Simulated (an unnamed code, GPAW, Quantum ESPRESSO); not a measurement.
# Monolayer T-TiS2: surface electronic structure, part 7 of 8

Aim: the bands that angle-resolved photoemission would see on monolayer T-TiS2, and the vacuum level.

unnamed code, Quantum ESPRESSO 7.5 and GPAW 26.7.0; DFT, LDA, plane-wave PAW, default files, scalar-relativistic (the session's first sound run).

So far, work function, upper face (eV): 5.96 in steps 3, 4 and 6.

### 9. The same cell in GPAW

This step: DFT, LDA, PAW datasets of GPAW, plane waves, scalar-relativistic (GPAW 26.7.0).

GPAW, with its own PAW datasets and plane waves, is a further check on the main run's cell.

run.py

```python
import json
import numpy as np
from ase import Atoms
from ase.parallel import paropen
from gpaw import GPAW, PW, FermiDirac, Mixer, MixerDif, setup_paths

atoms = Atoms(['S', 'Ti', 'S'],
              cell=[[3.276645, -0.0, -0.0], [-1.638322, 2.837657, 0.0], [-0.0, 0.0, 17.803164]],
              scaled_positions=[[0.666667, 0.333333, 0.580177], [0.333333, 0.666667, 0.499967], [-0.0, -0.0, 0.419758]],
              pbc=(True, True, True))
params = dict(mode=PW(420),
              xc='LDA',
              kpts={'size': (12, 12, 1), 'gamma': True},
              occupations=FermiDirac(0.05),
              nbands=-8,
              maxiter=200,
              txt='gs.txt',
              mixer=Mixer(0.05, 8, 80))
atoms.calc = calc = GPAW(**params)
atoms.get_potential_energy()
ef = calc.get_fermi_level()
nk, ns = len(calc.get_ibz_k_points()), calc.get_number_of_spins()
out = dict(free=atoms.get_potential_energy(force_consistent=True), ef=ef, nel=calc.get_number_of_electrons(), cell=atoms.cell[:], frac=atoms.get_scaled_positions(wrap=False),
           eig=[[calc.get_eigenvalues(k, s) for k in range(nk)] for s in range(ns)], forces=atoms.get_forces(apply_constraint=False))
out['v'] = calc.get_electrostatic_potential().mean(axis=(0, 1))
out['site_potential'] = calc.get_atomic_electrostatic_potentials()
dos = calc.dos(shift_fermi_level=False)
e = ef + np.arange(-30, 12, 0.05)
out['e'], out['dos'] = e - ef, dos.raw_dos(e, width=0.15)
kpts = [[0.333333, 0.333333, 0.0], [0.316667, 0.316667, 0.0], [0.3, 0.3, 0.0], [0.283333, 0.283333, 0.0], ..., [0.35, 0.3, 0.0]]  # list cut here
bands = calc.fixed_density(kpts=kpts, symmetry='off', txt='bands.txt', convergence={'bands': -2})
out['band_e'] = [[bands.get_eigenvalues(k, s) for k in range(len(kpts))] for s in range(ns)]
bands.write('bands.gpw', mode='all')
with paropen('out.json', 'w') as f:
    json.dump(out, f, default=lambda a: a.tolist())
```

Started as:

```
$ OMP_NUM_THREADS=1 mpirun -n 4 gpaw python run.py > run.log
```

Numbers of over 12 decimals in the logs are rounded to 6 here.

The program printed:

```text
__  _  _
 | _ |_)|_||  |
 |__||  | ||/\| - 26.7.0

units:  Angstrom and eV
cores:  4
OpenMP: True

Versions:

Paths:

Git-hashes:

OMP_NUM_THREADS: 1

Environment variables:
  GPAW_CPUPY:          False
  GPAW_DEBUG:          False
  GPAW_MPI_BACKEND:    cgpaw
  GPAW_MPI_OPTIONS:    None
  GPAW_NO_C_EXTENSION: False
  GPAW_NO_GPU_MPI:     False
  GPAW_TRACE:          False
  GPAW_USE_GPUS:       False

Input parameters:
  mode=PW(ecut=420.0),
  kpts=MonkhorstPack(size=(12, 12, 1), gamma=True),
  maxiter=200,
  mixer=Pulay(name='pulay', nmaxold=8, beta=0.05, weight=80, sigma=0.015, g_ss=None),
  nbands=-8,
  occupations=Occupations(name='fermi-dirac', width=0.05, fixmagmom=False),
  xc=XC(name='LDA')

Diagonalizing LCAO Hamiltonian
Converting LCAO to pw mode

            S
         Ti

       S

Atoms  # Å, Bohr magnetons
|   | symbol |         x |        y |         z |    initial magnetic moments |
|---|--------|-----------|----------|-----------|-----------------------------|
| 0 |      S |  1.638324 | 0.945885 | 10.328986 | ( 0.0000,  0.0000,  0.0000) |
| 1 |     Ti | -0.000001 | 1.891772 |  8.900994 | ( 0.0000,  0.0000,  0.0000) |
| 2 |      S |  0.000000 | 0.000000 |  7.473021 | ( 0.0000,  0.0000,  0.0000) |

Unit cell  # Å
| periodic |         x |         y |         z |   lengths |     angles |
|----------|-----------|-----------|-----------|-----------|------------|
|      yes |  3.276645 | -0.000000 | -0.000000 |  3.276645 |  90.000000 |
|      yes | -1.638322 |  2.837657 |  0.000000 |  3.276644 |  90.000000 |
|      yes | -0.000000 |  0.000000 | 17.803164 | 17.803164 | 120.000000 |

Number of symmetries: 1
Symmetry operations  # r_c * U_cc + t_c -> r_c
|   | kind |            matrix            |
|---|------|------------------------------|
| 0 |  E   |  1, 0, 0,  0, 1, 0,  0, 0, 1 |

BZ-sampling:
  Number of BZ points: 144
  Number of IBZ points: 74

  Monkhorst-Pack size: [12, 12, 1]
  Monkhorst-Pack shift: [0.041667, 0.041667, 0.0]

K-points  # in reciprocal-cell coordinates
|     |                                coordinates |     weight |
|-----|--------------------------------------------|------------|
|   0 | ( -0.00000000,  -0.00000000,   0.00000000) | 0.00694444 |
|   1 | ( -0.00000000,   0.08333333,   0.00000000) | 0.01388889 |
|   2 | ( -0.00000000,   0.16666667,   0.00000000) | 0.01388889 |
|   3 | ( -0.00000000,   0.25000000,   0.00000000) | 0.01388889 |
|   4 | ( -0.00000000,   0.33333333,   0.00000000) | 0.01388889 |
|   5 | ( -0.00000000,   0.41666667,   0.00000000) | 0.01388889 |
|   6 | ( -0.00000000,   0.50000000,   0.00000000) | 0.00694444 |
|   7 | (  0.08333333,  -0.41666667,   0.00000000) | 0.01388889 |
|   8 | (  0.08333333,  -0.33333333,   0.00000000) | 0.01388889 |
|   9 | (  0.08333333,  -0.25000000,   0.00000000) | 0.01388889 |
| ... |                                            |            |
|  73 | (  0.50000000,   0.50000000,   0.00000000) | 0.00694444 |

Plane wave coefficients: 3287
Cutoff: 420.0 eV

Spin-components: 1 (collinear spins)
Bands:           20
Projectors:      16
Spin-degeneracy: 2
Datatype:        complex128

  Storage: CPU
  Wave functions: 77_836_160 bytes (19_459_040 per core)
  Projectors: 89_511_584 bytes (22_377_896 per core)

Parallelization:
  kpt:    4
  domain: 1
  band:   1

Density:
  Valence electrons: 24.0
  Components: 1
  Grid points: [16 16 90]
  Charge: 0.0  # |e|

Potential:
  Grid points: [16 16 90]

species:
  S:
    name:    Sulfur
    Z:       16.0
    valence: 6
    core:    10
    charge:  0.0  # [|e|]
    file:    S.LDA.gz
    compensation charges:
      type: gauss
      rc: 0.24  # [Å]
      lmax: 2
    cutoffs:
      filter: 1.77  # [Å]
      core: 1.66  # [Å]
    projectors
    | kind |    occ | energy [eV] | rcut [Å] |
    |------|--------|-------------|----------|
    |   3s |  2.000 |     -17.278 |    0.974 |
    |   3p |  4.000 |      -7.106 |    0.979 |
    |    s |        |       9.933 |    0.974 |
    |    p |        |      20.105 |    0.979 |
    |    d |        |       0.000 |    0.900 |

    Using partial waves for S as LCAO basis

  Ti:
    name:    Titanium
    Z:       22.0
    valence: 12
    core:    10
    charge:  0.0  # [|e|]
    file:    Ti.LDA.gz
    compensation charges:
      type: gauss
      rc: 0.38  # [Å]
      lmax: 2
    cutoffs:
      filter: 2.23  # [Å]
      core: 1.02  # [Å]
    projectors
    | kind |    occ | energy [eV] | rcut [Å] |
    |------|--------|-------------|----------|
    |   3s |  2.000 |     -62.257 |    1.270 |
    |   4s |  2.000 |      -4.593 |    1.270 |
    |   3p |  6.000 |     -38.791 |    1.058 |
    |   4p |  0.000 |      -1.536 |    1.058 |
    |   3d |  2.000 |      -4.463 |    1.058 |
    |    d |        |      22.748 |    1.058 |

    Using partial waves for Ti as LCAO basis

Reference energy: -44823.116946  # eV

eigensolver:
  PPCG
  Converge bands: occupied
  niter=2

density mixing:
  Pulay-Mixer
  Linear mixing parameters: 0.05
  Old densities: 8
  Fourier metric: weight=80, sigma=0.015

occupation numbers:
  Fermi-Dirac:
    width: 0.0500  # eV

poisson solver:
  ecut: 3360.0  # eV

xc functional:
  name: None

convergence criteria:
- Maximum [total energy] change in last 3 cyles: 0.0005 eV / valence electron
- Maximum integral of absolute [dens]ity change: 0.0001 electrons / valence electron
- Maximum integral of absolute [eigenst]ate change: 4e-08 eV^2 / valence electron
maximum number of iterations: 200

SCF iterations
|iter     |      energy | eigst |  dens |
|---------|-------------|-------|-------|
|iter:   1|  -21.401735 | +0.24 |       |
|iter:   2|  -21.234444 | -1.62 | -1.07 |
|iter:   3|  -20.778063 | -1.61 | -1.13 |
|iter:   4|  -20.720676 | -2.37 | -1.39 |
|iter:   5|  -20.671870 | -1.96 | -1.47 |
|iter:   6|  -20.735551 | -2.06 | -1.67 |
|iter:   7|  -20.666142 | -2.43 | -1.64 |
|iter:   8|  -20.665389 | -3.27 | -2.47 |
|iter:   9|  -20.665626c| -3.94 | -2.68 |
|iter:  10|  -20.665138c| -4.58 | -2.73 |
|iter:  11|  -20.665138c| -5.80 | -3.59 |
|iter:  12|  -20.665133c| -6.11 | -3.62 |
|iter:  13|  -20.665132c| -7.12 | -4.23c|
|iter:  14|  -20.665130c| -7.64c| -4.31c|

Converged in 14 steps
Energy contributions relative to reference atoms: (reference = -44823.116946)

Energy contributions:
  Kinetic:          26.046305
  Coulomb:         -26.781052
  Zero:              0.110489
  External:          0.000000
  Xc:              -20.038165
  Entropy:          -0.005415
  Spinorbit:         0.000000
  ----------------------------
  Free energy:     -20.667838
  Extrapolated:    -20.665130

dipole moment: (-5.741764, -8.803292, 0.000009)  # |e|*Ang

Fermi level: -1.988
Eigenvalues  # (at kpt = [-0.000, -0.000, 0.000])
| band index |      eig [eV] | occ [0-2] |
|------------|---------------|-----------|
|          0 |       -58.662 |     2.000 |
|        ... |               |           |
|          2 |       -35.171 |     2.000 |
|          3 |       -35.171 |     2.000 |
|          4 |       -15.773 |     2.000 |
|          5 |       -14.469 |     2.000 |
|          6 |        -6.882 |     2.000 |
|          7 |        -4.579 |     2.000 |
|          8 |        -4.579 |     2.000 |
|          9 |        -3.574 |     2.000 |
|         10 |        -1.560 |     0.000 |
|         11 |        -1.560 |     0.000 |
|         12 |        -1.346 |     0.000 |
|         13 |        -1.346 |     0.000 |
|         14 |        -0.877 |     0.000 |
|         15 |         2.145 |     0.000 |
|         16 |         2.145 |     0.000 |
|         17 |         3.398 |     0.000 |
|        ... |               |           |
|         19 |         4.478 |     0.000 |

No gap
No difference between direct/indirect transitions

Forces  # eV/Ang
|        x |        y |        z |
|----------|----------|----------|
| -0.00001 |  0.00006 |  0.15500 |  # S    0
|  0.00001 | -0.00000 | -0.00008 |  # Ti   1
|  0.00000 | -0.00006 | -0.15558 |  # S    2

```

This step gave:

```yaml
free_energy: -20.67 eV
fermi_energy: -1.988 eV
work_function_upper_face: 5.956 eV
work_function_lower_face: 5.956 eV
dos_at_the_fermi_level: 0.656 states/eV/cell
```

A(k,E), total over k along the path and E. Zero: Fermi level.

Values in eV⁻¹, 12 rows by 16 columns, each cell a mean:
```
0.20 0.40 1.06 1.26 1.32 2.01 3.43 2.61 1.29 0.64 0.20 0.13 0.12 0.60 1.01 0.23
0.06 0.07 0.09 0.14 0.18 0.84 2.32 1.77 0.40 0.79 1.15 1.17 1.16 0.73 0.09 0.06
0.06 0.06 0.12 0.66 1.29 1.71 0.23 0.94 1.84 1.34 0.48 0.42 0.42 0.12 0.07 0.06
0.11 0.26 1.11 0.99 1.76 1.41 1.16 1.22 1.46 1.25 2.03 1.44 1.20 0.86 0.17 0.11
1.89 1.39 0.96 2.00 1.11 0.59 0.73 0.61 1.09 1.18 0.81 1.17 1.34 1.80 2.07 1.91
1.84 2.61 2.49 0.89 1.07 1.67 1.93 1.93 0.95 1.23 0.96 1.97 2.20 2.29 2.24 1.83
0.79 0.97 0.93 2.00 1.24 0.43 0.11 0.17 1.00 1.44 1.83 0.46 0.30 0.30 0.77 0.81
2.85 2.15 2.08 1.19 1.20 0.76 0.29 0.48 1.09 1.30 1.43 1.20 1.16 1.17 1.28 2.72
0.27 0.36 0.14 0.08 0.11 0.53 0.98 0.80 0.21 0.08 0.33 1.08 0.60 0.88 1.16 0.39
0.05 0.05 0.04 0.03 0.03 0.04 0.05 0.04 0.03 0.03 0.04 0.17 0.72 0.44 0.10 0.06
0.03 0.03 0.02 0.02 0.02 0.02 0.02 0.02 0.02 0.02 0.02 0.03 0.04 0.04 0.03 0.03
0.02 0.02 0.01 0.01 0.01 0.01 0.01 0.01 0.01 0.01 0.01 0.02 0.02 0.02 0.02 0.02
```
Columns: k along the path (Å⁻¹) from 0 to 3.02; rows upwards: E (eV) from -7.7 to 1.19.

Peaks of A(k,E) at the labelled points: for each region the eleven nearest the zero at most, each over 6 % of that point's highest, and the highest may be left out; weight and spread sum the levels within three half widths or 0.3 eV, so near peaks share levels. Peaks of the spectral function, the first 40 of 47 rows:

```tsv
point	weight on	E (eV)	A (1/eV)	weight near the peak	rms spread of levels (eV)
K	total	-4.4	6.994	3	0.096
K	total	-4.22	4.542	3	0.096
K	total	-2.76	3.736	1	0
K	total	-2.44	6.625	2	0
K	top	-4.4	2.013	0.902	0.099
K	top	-4.2	1.445	0.902	0.099
K	top	-2.76	1.413	0.395	0
K	top	-2.44	1.943	0.578	0
K	middle	-4.4	1.4	0.521	0.081
K	middle	-2.44	1.904	0.596	0
Γ	total	-4.9	3.193	1	0
Γ	total	-2.6	6.374	2	0
Γ	total	-1.58	3.27	1	0
Γ	total	0.44	7.611	4	0.107
Γ	total	0.64	7.67	4	0.107
Γ	total	1.1	3.58	1	0
Γ	top	-4.9	0.827	0.259	0
Γ	top	-2.6	1.205	0.377	0
Γ	top	-1.58	0.968	0.299	0
Γ	top	0.42	2.448	0.88	0.077
Γ	top	1.1	0.811	0.235	0
Γ	middle	-4.9	1.252	0.392	0
Γ	middle	-2.6	2.562	0.806	0
Γ	middle	-1.58	0.603	0.178	0
Γ	middle	0.64	4.231	1.416	0.06
Γ	middle	1.1	1.028	0.264	0
M	total	-5.56	3.21	1	0
M	total	-4.28	3.227	1	0
M	total	-3	3.482	1	0
M	total	-2.66	3.516	1	0
M	total	-1.94	3.314	1	0
M	total	-1.1	3.286	1	0
M	total	0.02	3.225	1	0
M	top	-5.56	0.934	0.291	0
M	top	-4.28	1.143	0.356	0
M	top	-3	0.939	0.27	0
M	top	-2.66	0.913	0.258	0
M	top	-1.94	1.025	0.311	0
M	top	-1.1	1.117	0.342	0
M	top	0.02	0.674	0.208	0
```

From the Fermi level. Table of planar mean, electrostatic potential by z:

z (Å), planar mean, electrostatic potential (eV) and a bar from the least value:
```
      0.0        6.0 ##############################
      0.5        6.0 ##############################
      1.0        6.0 ##############################
      1.5        6.0 ##############################
      2.0        6.0 ##############################
      2.5        6.0 ##############################
      3.0        6.0 ##############################
      3.5        6.0 ##############################
      4.0        6.0 ##############################
      4.5        6.0 ##############################
      5.0        5.9 ##############################
      5.5        5.9 ##############################
      6.0        5.5 #############################
      6.5        3.7 ###########################
      7.0       -4.1 #################
      7.5      -17.1 
      8.0       -6.7 #############
      8.5       -9.6 ##########
      9.0      -15.0 ###
      9.5       -6.5 ##############
     10.0      -10.7 ########
     10.5      -14.0 ####
     11.0        0.3 #######################
     11.5        4.8 ############################
     12.0        5.7 ##############################
     12.5        5.9 ##############################
     13.0        5.9 ##############################
     13.5        6.0 ##############################
     14.0        6.0 ##############################
     14.5        6.0 ##############################
     15.0        6.0 ##############################
     15.5        6.0 ##############################
     16.0        6.0 ##############################
     16.5        6.0 ##############################
     17.0        6.0 ##############################
     17.5        6.0 ##############################
```

The DOS has structure finer than the step of the table below, so its rows give means over 1 eV, whole bins alone (the curve runs from -15.1 to 5.25 eV). Peaks (eV: height): -11.9: 4.73, -4.2: 5.08, -2.8: 4.79, -1.6: 2.94, 1.9: 4.95, 3.4: 3.54, 3.9: 3.27.

Table of DOS by E, zero at the Fermi level; means over each step:

```tsv
E (eV)	DOS (states/eV/cell)
-14	0.155
-13	0.743
-12	3.09
-11	0.0119
-10	0
-9	0
-8	0
-7	0
-6	0.0643
-5	1.26
-4	2.73
-3	3.36
-2	2.63
-1	1.77
0	0.730
1	1.81
2	3.60
3	1.22
4	2.52
```

Levels are drawn here with a half width of 0.1 eV, so heights of A(k,E) don't compare between steps with other widths.

(Part 7 of 8 ends here.)

[Logs are printed without paths, hosts, clocks, repeated set-up lines and the standing remarks that a program may print on its own settings, such as how far it seeks lower states.]

[Hosts, paths, dates, database ids (printed as entryN), source tags and the programs' standing remarks are cut or masked in the printed files.]

[Maps of the electrostatic potential energy from the unnamed code leave out the sawtooth potential of an applied field or a dipole correction, so their vacuum need not be flat; work functions include it.]
